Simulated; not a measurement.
An input for the program (HfO2 (P4_2/mnm)):

```yaml
crystal:
  lattice:
    - [9.62706598, 0.0, 0.0]
    - [0.0, 4.81353299, 0.0]
    - [0.0, 0.0, 6.41083082]
  atoms:
    - { symbol: Hf, position: [0.0, 0.0, 0.0] }
    - { symbol: Hf, position: [0.25, 0.5, 0.25] }
    - { symbol: O, position: [0.09747756, 0.80504488, 0.25] }
    - { symbol: O, position: [0.15252244, 0.30504488, 0.0] }
    - { symbol: O, position: [0.34747756, 0.69495512, 0.0] }
    - { symbol: O, position: [0.40252244, 0.19495512, 0.25] }
    - { symbol: Hf, position: [0.0, 0.0, 0.5] }
    - { symbol: Hf, position: [0.25, 0.5, 0.75] }
    - { symbol: O, position: [0.09747756, 0.80504488, 0.75] }
    - { symbol: O, position: [0.15252244, 0.30504488, 0.5] }
    - { symbol: O, position: [0.34747756, 0.69495512, 0.5] }
    - { symbol: O, position: [0.40252244, 0.19495512, 0.75] }
    - { symbol: Hf, position: [0.5, 0.0, 0.0] }
    - { symbol: Hf, position: [0.75, 0.5, 0.25] }
    - { symbol: O, position: [0.59747756, 0.80504488, 0.25] }
    - { symbol: O, position: [0.65252244, 0.30504488, 0.0] }
    - { symbol: O, position: [0.84747756, 0.69495512, 0.0] }
    - { symbol: O, position: [0.90252244, 0.19495512, 0.25] }
    - { symbol: Hf, position: [0.5, 0.0, 0.5] }
    - { symbol: Hf, position: [0.75, 0.5, 0.75] }
    - { symbol: O, position: [0.59747756, 0.80504488, 0.75] }
    - { symbol: O, position: [0.65252244, 0.30504488, 0.5] }
    - { symbol: O, position: [0.84747756, 0.69495512, 0.5] }
    - { symbol: O, position: [0.90252244, 0.19495512, 0.75] }
kpoints:
  mp_grid: { grid: [1, 2, 2] }
hamiltonian:
  xc: lda
scf:
  occupations: { method: fixed }
gw:
  n_empty_bands: 312
  ecut_chi: 60.0
  qp_bands: [v1, c1]
  qp_kpoints: band_edges
  screening: { model: contour_deformation }
```

```sh
dft run input.yaml --threads 16 --pin off --max-ram 36864MiB --backend cpu --events-out ev --progress --plain --runs-dir out
```

Question: How long will it take on 16 threads of Arm Neoverse V1, shared host, and how much memory?

It took 26 s; on shared hardware allow 13 s to 53 s. Peak host memory was 2.8 GiB. The sizes that set the cost: 5773 plane waves a state, 4 irreducible k points, 464 bands summed, 295 plane waves in the screening and 8 SCF cycles.

The screening grows as filled bands × empty bands × pairs of k points, times the square of the screening basis for the matrix.

[Paths, hosts, dates, memory and timing lines, banners, echoed tables and standing remarks are left out of the program output.]

[Logs are printed without paths, hosts, clocks, repeated set-up lines and the standing remarks that a program may print on its own settings, such as how far it seeks lower states.]

[Runs of the session that timed out or met a known fault of the program may be left out.]

[Cells called generated may have been cut or substituted from an entry of the Crystallography Open Database or the Materials Project.]

[Hosts, paths, dates, database ids (printed as entryN), source tags and the programs' standing remarks are cut or masked in the printed files.]
